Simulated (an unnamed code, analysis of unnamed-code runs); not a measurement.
**The substitutional impurity In_Mg in MgO (Fm-3m) at charge −1**

Aim: the structure, spin and electronic states of In_Mg in MgO (Fm-3m) with charge −1. The model is a cell of 64 host atoms with 1 Mg taken out and 1 In put in.

Calculated with the unnamed code; plane-wave PAW DFT, PBEsol; relaxation and single points of a defect supercell at fixed charge in a uniform background.

**1. The starting structure**

The cell holds 64 atoms: 31 Mg, 32 O and 1 In. Its edges and angles: a = 8.429 Å, b = 8.429 Å, c = 8.429 Å, α = 90.0°, β = 90.0°, γ = 90.0°. It derives from MgO (space group Fm-3m). Nearest the centre at fractional (0.500, 0.500, 0.500): In57 at 0.00 Å, O31 at 2.11 Å, O46 at 2.11 Å, O53 at 2.11 Å, O63 at 2.11 Å, O62 at 2.11 Å, O61 at 2.11 Å, Mg12 at 2.98 Å. The cell carries charge −1.

Screening for the image-charge correction: ε∞ = 3.25, ε0 = 10.37, from a response run on this crystal (DFPT, PBEsol) at that run's own cell.

The cell's shortest repeat is 8.4 Å.

**2. Relaxation, PBEsol**

Random displacements of about 0.05 Å break the site symmetry at the start, so that the relaxation can reach a distorted minimum if there is one. Forces are taken at the zone centre alone. The cell holds 1 electron more than the neutral one, with a uniform background that keeps it neutral on the whole.

qm1.relax_smeared/input.yaml

```yaml
crystal:
  lattice:
    - [8.4288076, 0.0, 0.0]
    - [0.0, 8.4288076, 0.0]
    - [0.0, 0.0, 8.4288076]
  atoms:
    - { symbol: Mg, position: [0.0, 0.0, 0.0] }
    - { symbol: Mg, position: [0.0, 0.25, 0.25] }
    - { symbol: Mg, position: [0.25, 0.0, 0.25] }
    - { symbol: Mg, position: [0.25, 0.25, 0.0] }
    - { symbol: O, position: [0.0, 0.0, 0.25] }
    - { symbol: O, position: [0.0, 0.25, 0.0] }
    - { symbol: O, position: [0.25, 0.0, 0.0] }
    - { symbol: O, position: [0.25, 0.25, 0.25] }
    - { symbol: Mg, position: [0.0, 0.0, 0.5] }
    - { symbol: Mg, position: [0.0, 0.25, 0.75] }
    - { symbol: Mg, position: [0.25, 0.0, 0.75] }
    - { symbol: Mg, position: [0.25, 0.25, 0.5] }
    - { symbol: O, position: [0.0, 0.0, 0.75] }
    - { symbol: O, position: [0.0, 0.25, 0.5] }
    - { symbol: O, position: [0.25, 0.0, 0.5] }
    - { symbol: O, position: [0.25, 0.25, 0.75] }
    - { symbol: Mg, position: [0.0, 0.5, 0.0] }
    - { symbol: Mg, position: [0.0, 0.75, 0.25] }
    - { symbol: Mg, position: [0.25, 0.5, 0.25] }
    - { symbol: Mg, position: [0.25, 0.75, 0.0] }
    - { symbol: O, position: [0.0, 0.5, 0.25] }
    - { symbol: O, position: [0.0, 0.75, 0.0] }
    - { symbol: O, position: [0.25, 0.5, 0.0] }
    - { symbol: O, position: [0.25, 0.75, 0.25] }
    - { symbol: Mg, position: [0.0, 0.5, 0.5] }
    - { symbol: Mg, position: [0.0, 0.75, 0.75] }
    - { symbol: Mg, position: [0.25, 0.5, 0.75] }
    - { symbol: Mg, position: [0.25, 0.75, 0.5] }
    - { symbol: O, position: [0.0, 0.5, 0.75] }
    - { symbol: O, position: [0.0, 0.75, 0.5] }
    - { symbol: O, position: [0.25, 0.5, 0.5] }
    - { symbol: O, position: [0.25, 0.75, 0.75] }
    - { symbol: Mg, position: [0.5, 0.0, 0.0] }
    - { symbol: Mg, position: [0.5, 0.25, 0.25] }
    - { symbol: Mg, position: [0.75, 0.0, 0.25] }
    - { symbol: Mg, position: [0.75, 0.25, 0.0] }
    - { symbol: O, position: [0.5, 0.0, 0.25] }
    - { symbol: O, position: [0.5, 0.25, 0.0] }
    - { symbol: O, position: [0.75, 0.0, 0.0] }
    - { symbol: O, position: [0.75, 0.25, 0.25] }
    - { symbol: Mg, position: [0.5, 0.0, 0.5] }
    - { symbol: Mg, position: [0.5, 0.25, 0.75] }
    - { symbol: Mg, position: [0.75, 0.0, 0.75] }
    - { symbol: Mg, position: [0.75, 0.25, 0.5] }
    - { symbol: O, position: [0.5, 0.0, 0.75] }
    - { symbol: O, position: [0.5, 0.25, 0.5] }
    - { symbol: O, position: [0.75, 0.0, 0.5] }
    - { symbol: O, position: [0.75, 0.25, 0.75] }
    - { symbol: Mg, position: [0.5, 0.5, 0.0] }
    - { symbol: Mg, position: [0.5, 0.75, 0.25] }
    - { symbol: Mg, position: [0.75, 0.5, 0.25] }
    - { symbol: Mg, position: [0.75, 0.75, 0.0] }
    - { symbol: O, position: [0.5, 0.5, 0.25] }
    - { symbol: O, position: [0.5, 0.75, 0.0] }
    - { symbol: O, position: [0.75, 0.5, 0.0] }
    - { symbol: O, position: [0.75, 0.75, 0.25] }
    - { symbol: In, position: [0.5, 0.5, 0.5] }
    - { symbol: Mg, position: [0.5, 0.75, 0.75] }
    - { symbol: Mg, position: [0.75, 0.5, 0.75] }
    - { symbol: Mg, position: [0.75, 0.75, 0.5] }
    - { symbol: O, position: [0.5, 0.5, 0.75] }
    - { symbol: O, position: [0.5, 0.75, 0.5] }
    - { symbol: O, position: [0.75, 0.5, 0.5] }
    - { symbol: O, position: [0.75, 0.75, 0.75] }
  host:
    repeats: [2, 2, 2]
    atoms:
      - { symbol: Mg, position: [0.0, 0.0, 0.0] }
      - { symbol: Mg, position: [0.0, 0.5, 0.5] }
      # ... 6 more atoms of the perfect host
total_charge: -1
basis:
  ecutwfc: 420
  xc_grid: 2
hamiltonian:
  xc: pbesol
kpoints:
  mp_grid: { grid: [1, 1, 1] }
scf:
  occupations: { method: fermi_dirac, width: 0.01 }
  max_iter: 100
output:
  forces: true
  charged_corrections:
    epsilon: 3.25
    static_epsilon: 10.37
    defect_position: [0.5, 0.5, 0.5]
relax:
  f_tol: 0.01
  max_steps: 80
  random_displacement: { amplitude: 0.05, seed: 1089 }
checkpoint:
  write: "../qm1.relax_smeared.run"
  compress: false
  write_wavefunctions: true
  write_every: 100000
```

Run with:

```console
dft run input.yaml --threads 4 --pin off --max-ram 14131MiB --backend cpu --events-out ev --progress --plain --runs-dir out
```

Numbers of over 12 decimals in the logs are rounded to 6 here.

The program printed:

```text
[... repeated set-up lines and file paths are left out, and long positions are rounded to six places ...]
Engine: dft, aarch64-unknown-linux-gnu
Pseudopotentials: kind: paw
Pseudopotential: Mg, paw, valence charge 10, recommended cutoff 420 eV (normal), Mg.paw
Pseudopotential: O, paw, valence charge 6, recommended cutoff 420 eV (normal), O.paw
Pseudopotential: In, paw, valence charge 13, recommended cutoff 420 eV (normal), In.paw
Functional definition: PBEsol
  exchange = pbesol_x
  correlation = pbesol_c
Crystal: 64 atoms, lattice volume = 598.823 Å³
Basis set: ecut = 420 eV, 11753 PW (Γ), exchange–correlation on 120×120×120 points (8 copies of the dense FFT grid, shifted against one another)
Bands: 322, of which v1, the nominal top of the filled ones, is band 258 counted from 1 (257 counted from 0)
Symmetry: 1 space group operations
k-points: 1
Non-local potential: Mg, projectors of the file, l = 0: 3, l = 1: 2, l = 2: 1
Non-local potential: O, projectors of the file, l = 0: 2, l = 1: 2, l = 2: 1
Non-local potential: In, projectors of the file, l = 0: 2, l = 1: 2, l = 2: 2, l = 3: 2
PAW form: soft (Blöchl's): semilocal exchange-correlation on the pseudo side does not see the compensation charge
PAW frozen core: Mg, regenerated for the run's functional, and the local potential with it (the file was generated under x = pbe(κ = 0.804, μ = 0.219515), c = pbe(β = 0.066725))
PAW frozen core: O, regenerated for the run's functional, and the local potential with it (the file was generated under x = pbe(κ = 0.804, μ = 0.219515), c = pbe(β = 0.066725))
PAW frozen core: In, regenerated for the run's functional, and the local potential with it (the file was generated under x = pbe(κ = 0.804, μ = 0.219515), c = pbe(β = 0.066725))
PAW one-centre angular grid: Mg, 110 points (default); XC on 64 Gauss nodes
PAW one-centre angular grid: O, 110 points (default); XC on 64 Gauss nodes
PAW one-centre angular grid: In, 590 points (default); XC on 64 Gauss nodes
Initial density: superposition of atomic densities (neutral atoms scaled as one to the charged cell's electrons: chi_scale 0, normalization atom), corrected by the library's trained network
Initial wavefunctions: pseudopotential atomic-orbital guess
Functional: x = pbesol(κ = 0.804, μ = 0.123457), c = pbesol(β = 0.046)
SCF iter   1: F=—  HF=-82821.966056 eV  |F-HF|=—  |Δ(HF+E_count)|=         —  Δρ=1.89e-2  dr2=1.70e0  ethr=1.77e-3  ⟨swp⟩=6.0  Hψ=1378  notcnv=0  defer=4
preconditioner: auto → Resta (q_TF=auto, 2.661 Å⁻¹)  ε∞=3.5  [insulator: Δε(μ)=2.389 eV  Ē_g=15.827 eV  σ=0.010 eV  W_gap=1.00  n_scr=178 (ndim 8)  ℏωp=24.8 eV  f_vac=0.000  D(μ)=0.00/eV (n_scr^D=0)  ε∞_Penn≈3.5]
SCF iter   2: F=—  HF=-82821.491174 eV  |F-HF|=—  |Δ(HF+E_count)|=   4.75e-1  Δρ=6.72e-3  dr2=2.59e-1  ethr=3.29e-4  ⟨swp⟩=2.0  Hψ=409  notcnv=0  defer=60
SCF iter   3: F=—  HF=-82821.425916 eV  |F-HF|=—  |Δ(HF+E_count)|=   6.53e-2  Δρ=1.58e-3  dr2=1.12e-2  ethr=5.02e-5  ⟨swp⟩=2.0  Hψ=399  notcnv=0  defer=60
SCF iter   4: F=—  HF=-82821.425105 eV  |F-HF|=—  |Δ(HF+E_count)|=   8.10e-4  Δρ=2.87e-4  dr2=3.84e-4  ethr=2.18e-6  ⟨swp⟩=2.0  Hψ=363  notcnv=0  defer=60
SCF iter   5: F=—  HF=-82821.420077 eV  |F-HF|=—  |Δ(HF+E_count)|=   5.03e-3  Δρ=6.57e-5  dr2=2.51e-5  ethr=7.44e-8  ⟨swp⟩=2.0  Hψ=580  notcnv=0  defer=60
SCF iter   6: F=-82821.420079 eV  HF=-82821.420080 eV  |F-HF|=1.04e-6  |Δ(HF+E_count)|=   2.97e-6  Δρ=1.86e-5  dr2=1.76e-6  ethr=4.84e-10  ⟨swp⟩=4.0  Hψ=976  notcnv=0
SCF 1 converged in 6 iterations: F = -82821.420079 eV  dr2 = 1.76e-6
  greatest PAW one-centre occupation: 1.000 electrons in one spin orbital (limit 2), on the Mg atom at site 41 (counted from 0), in its partial waves of l = 0
relax step   1: F+E_penalty+E_count = -82821.42007860 eV  Δ(F+E_penalty+E_count) = +0.000e0 eV  max|allowed force component| = 2.473e0 eV/Å  Δτ_max = 0.0000 Å  (6 SCF iters, dr2 threshold 2.50e-6 eV, accepted)
[... the SCF cycles and remarks between the steps are left out from here to the last step ...]
relax step   2: F+E_penalty+E_count = -82822.44271361 eV  Δ(F+E_penalty+E_count) = -1.023e0 eV  max|allowed force component| = 1.274e0 eV/Å  Δτ_max = 0.0691 Å  (6 SCF iters, dr2 threshold 1.00e-4 eV, accepted)
relax step   3: F+E_penalty+E_count = -82823.02142854 eV  Δ(F+E_penalty+E_count) = -5.787e-1 eV  max|allowed force component| = 3.007e-1 eV/Å  Δτ_max = 0.0901 Å  (6 SCF iters, dr2 threshold 1.00e-4 eV, accepted)
relax step   4: F+E_penalty+E_count = -82823.05566465 eV  Δ(F+E_penalty+E_count) = -3.424e-2 eV  max|allowed force component| = 4.105e-2 eV/Å  Δτ_max = 0.0397 Å  (6 SCF iters, dr2 threshold 5.65e-6 eV, accepted)
relax step   5: F+E_penalty+E_count = -82823.05639642 eV  Δ(F+E_penalty+E_count) = -7.318e-4 eV  max|allowed force component| = 1.804e-3 eV/Å  Δτ_max = 0.0038 Å  (6 SCF iters, dr2 threshold 1.05e-7 eV, accepted)
iter 1 solved again at ethr=9.18e-11 eV; its pass at ethr=3.10e-3 eV (dr2=4.74e-7 eV) is discarded
SCF iter   1: F=—  HF=-82823.064477 eV  |F-HF|=—  |Δ(HF+E_count)|=         —  Δρ=1.48e-5  dr2=4.62e-7  ethr=9.18e-11  ⟨swp⟩=2.0  Hψ=1123  notcnv=0  defer=60
SCF iter   2: F=—  HF=-82823.056396 eV  |F-HF|=—  |Δ(HF+E_count)|=   8.08e-3  Δρ=6.70e-6  dr2=9.62e-8  ethr=1.94e-11  ⟨swp⟩=3.0  Hψ=1339  notcnv=0
iter 3 did not close the SCF: its close was put off for the readings that it lacked (scf_convergence_deferred on its scf_iter line)
SCF iter   3: F=-82823.056396 eV  HF=-82823.056396 eV  |F-HF|=3.84e-9  |Δ(HF+E_count)|=   1.12e-8  Δρ=4.22e-6  dr2=3.81e-8  ethr=1.86e-11  ⟨swp⟩=2.0  Hψ=520  notcnv=0  defer=60
iter 4 did not close the SCF: its close was put off for the readings that it lacked (scf_convergence_deferred on its scf_iter line)
SCF iter   4: F=-82823.056396 eV  HF=-82823.056396 eV  |F-HF|=4.05e-9  |Δ(HF+E_count)|=   1.42e-8  Δρ=2.18e-6  dr2=1.05e-8  ethr=7.38e-12  ⟨swp⟩=3.0  Hψ=520  notcnv=0  defer=60
iter 5 did not close the SCF: its close was put off for the readings that it lacked (scf_convergence_deferred on its scf_iter line)
SCF iter   5: F=-82823.056396 eV  HF=-82823.056396 eV  |F-HF|=8.44e-10  |Δ(HF+E_count)|=   6.66e-9  Δρ=1.07e-6  dr2=2.61e-9  ethr=2.04e-12  ⟨swp⟩=3.0  Hψ=519  notcnv=0  defer=60
SCF iter   6: F=-82823.056396 eV  HF=-82823.056396 eV  |F-HF|=3.06e-10  |Δ(HF+E_count)|=   1.27e-9  Δρ=6.68e-7  dr2=1.04e-9  ethr=1.00e-12  ⟨swp⟩=1.0  Hψ=588  notcnv=0
SCF 6 converged in 6 iterations: F = -82823.056396 eV  dr2 = 1.04e-9
relax step   6: F+E_penalty+E_count = -82823.05639642 eV  Δ(F+E_penalty+E_count) = -2.183e-10 eV  max|allowed force component| = 1.804e-3 eV/Å  Δτ_max = 0.0000 Å  (6 SCF iters, accepted)
NSCF: frozen V_eff on 1 k-points
the band table was solved once a step of the walk had ended and its energy, with any forces and stress, was formed, with the checks that follow a solve (1169 applications of the Hamiltonian). They found nothing against the state; [...]
SCF converged after 6 iterations
Free energy (F): -82823.056396 eV
Harris-Foulkes:  -82823.056396 eV  (|F-HF|=3.06e-10)
Internal energy: -82823.056396 eV  (E = F + TS)
E sigma→0 (E₀):  -82823.056396 eV
Fermi energy:    13.068525 eV
--- Per-component energies (eV) ---
  E_band       = -8925.663998
  E_kinetic    = 8358.331638
  E_local      = -50577.064090  (includes V_loc(G=0)·N_el)
  E_nonlocal   = 4880.007378
  E_hartree    = 17508.028408
  E_xc         = -3526.368901
  E_vxc        = -4368.685615  (∫ρ·V_xc dr)
  E_paw        = -17661.255356  (= ΣΔE_a)
  E_vpaw       = -2234.393115  (= ΣTr[D̂ρ^β])
  E_aug_tail   = 0.080318  (compensation charges beyond the density's cutoff)
  E_ewald      = -41808.005638
  E_core_change = 3.189846  (= ΣΔE_core)
  E_smearing   = -0.000000  (= −TS)
  E_closure    = -0.000000  (closes the sum)
  E_deformation_potential = -18.605652  (in the stress; not in F)
  Σ components = -82823.056396   (vs F -82823.056396, Δ=0.00e0)
--- Forces (eV/Å), atoms counted from 1 ---
  atom   1  Mg    -0.00006954     0.00024661    -0.00004684
  atom   2  Mg     0.00011214     0.00055537     0.00059720
  [... 9 atoms left out ...]
  atom  12  Mg     0.00116178     0.00096941    -0.00025428
  [... 18 atoms left out ...]
  atom  31  O      0.00108635    -0.00011761    -0.00004452
  [... 2 atoms left out ...]
  atom  34  Mg    -0.00012779     0.00108997     0.00101184
  [... 7 atoms left out ...]
  atom  42  Mg     0.00024332     0.00108830    -0.00108264
  [... 3 atoms left out ...]
  atom  46  O     -0.00006693     0.00093740     0.00005224
  [... 6 atoms left out ...]
  atom  53  O     -0.00007994    -0.00006456     0.00120212
  [... 3 atoms left out ...]
  atom  57  In     0.00010052     0.00006844    -0.00030252
  [... 3 atoms left out ...]
  atom  61  O     -0.00007422    -0.00014186    -0.00109548
  atom  62  O     -0.00000695    -0.00116749     0.00000750
  atom  63  O     -0.00094478    -0.00005495    -0.00007698
  [... 1 atom left out ...]
  max |Σ_I F_I| component: 1.50e-5 eV/Å
--- Charged-cell corrections in eV (Makov–Payne, q = -1.000 e, ε = 10.370) ---
  F (periodic)     = -82823.056396  (uncorrected; the corrections below are reported, never added to it)
  E_corr1          = +0.233712  (monopole, q²α_M/2εL)
  F Makov-Payne    = -82822.822684  (F + E_corr1; no measured alignment; for a localised charge, not one spread in a band: unchecked)
  no potential alignment in this run, which stands beside a crystal: run the host's input off dft write-host-input, and read the two finished runs by dft place-levels (neither reads a slab, a wire or a sheet, whose cell leaves a vacuum)
--- Band table (eV) ---
  k-point 0: bands = ["-63.6571", "-63.6555", "-63.6555", "-63.6555", [... 314 left out ...] "20.2116", "20.2116", "20.5066", "20.5067"]
--- Relaxed structure (6 steps of the walk, 6 accepted, 0 SCFs on fresh bases) ---
  F+E_penalty+E_count = -82823.05639642 eV   max|allowed force component| = 1.804e-3 eV/Å
  atoms:
    - { symbol: Mg, position: [-0.000362, -0.000172, -0.000210] }
    - { symbol: Mg, position: [-0.000364, 0.249604, 0.249561] }
    [... 9 atoms left out ...]
    - { symbol: Mg, position: [0.246707, 0.246903, 0.499790] }
    [... 18 atoms left out ...]
    - { symbol: O, position: [0.232212, 0.499833, 0.499790] }
    [... 2 atoms left out ...]
    - { symbol: Mg, position: [0.499638, 0.246901, 0.246861] }
    [... 7 atoms left out ...]
    - { symbol: Mg, position: [0.499635, 0.246901, 0.752718] }
    [... 3 atoms left out ...]
    - { symbol: O, position: [0.499638, 0.232405, 0.499788] }
    [... 6 atoms left out ...]
    - { symbol: O, position: [0.499639, 0.499832, 0.232363] }
    [... 3 atoms left out ...]
    - { symbol: In, position: [0.499637, 0.499829, 0.499792] }
    [... 3 atoms left out ...]
    - { symbol: O, position: [0.499638, 0.499833, 0.767214] }
    - { symbol: O, position: [0.499638, 0.767254, 0.499789] }
    - { symbol: O, position: [0.767060, 0.499832, 0.499790] }
    [... 1 atom left out ...]
```

Wall time 26 s (4 threads of Arm Neoverse V1, shared host); peak memory 0.91 GiB.

Step by step:

```tsv
step	energy less that of the first step (eV)	largest force component (eV/Å)
1	0.0000	2.4726
2	-1.0226	1.2735
3	-1.6013	0.3007
4	-1.6356	0.0410
5	-1.6363	0.0018
6	-1.6363	0.0018
```

The atoms that moved most (Å, from the sites as typed, ahead of the random displacement, the mean shift of all atoms taken out):

```tsv
atom	dx	dy	dz	length
O46	0.000	-0.147	0.000	0.147
O53	0.000	0.000	-0.147	0.147
O31	-0.147	0.000	0.000	0.147
O61	0.000	0.000	0.147	0.147
O62	0.000	0.147	0.000	0.147
O63	0.147	0.000	0.000	0.147
Mg59	0.025	0.000	0.025	0.035
Mg60	0.025	0.025	0.000	0.035
```

The largest force component ends at 0.0018 eV/Å, within the tolerance of 0.01 eV/Å. The energy fell by 1.64 eV, counted from the randomly displaced start.

Neighbours of In57 at the end:

```tsv
atom	distance (Å)
O61	2.254
O63	2.254
O46	2.254
O31	2.254
O62	2.254
O53	2.254
Mg42	3.015
Mg27	3.015
Mg12	3.015
Mg58	3.015
Mg59	3.015
Mg44	3.015
Mg28	3.015
Mg34	3.015
Mg19	3.015
Mg50	3.015
```

[end of part 1 of 2]

[Logs are printed without paths, hosts, clocks, repeated set-up lines and the standing remarks that a program may print on its own settings, such as how far it seeks lower states.]

[Hosts, paths, dates, database ids (printed as entryN), source tags and the programs' standing remarks are cut or masked in the printed files.]

[A defect's name tells the site on which it was built; relaxed atoms can leave that site.]

[For some hosts the program warned that the k-mesh of the response run may be too coarse for force constants and the static dielectric constant; such warnings are not shown here.]
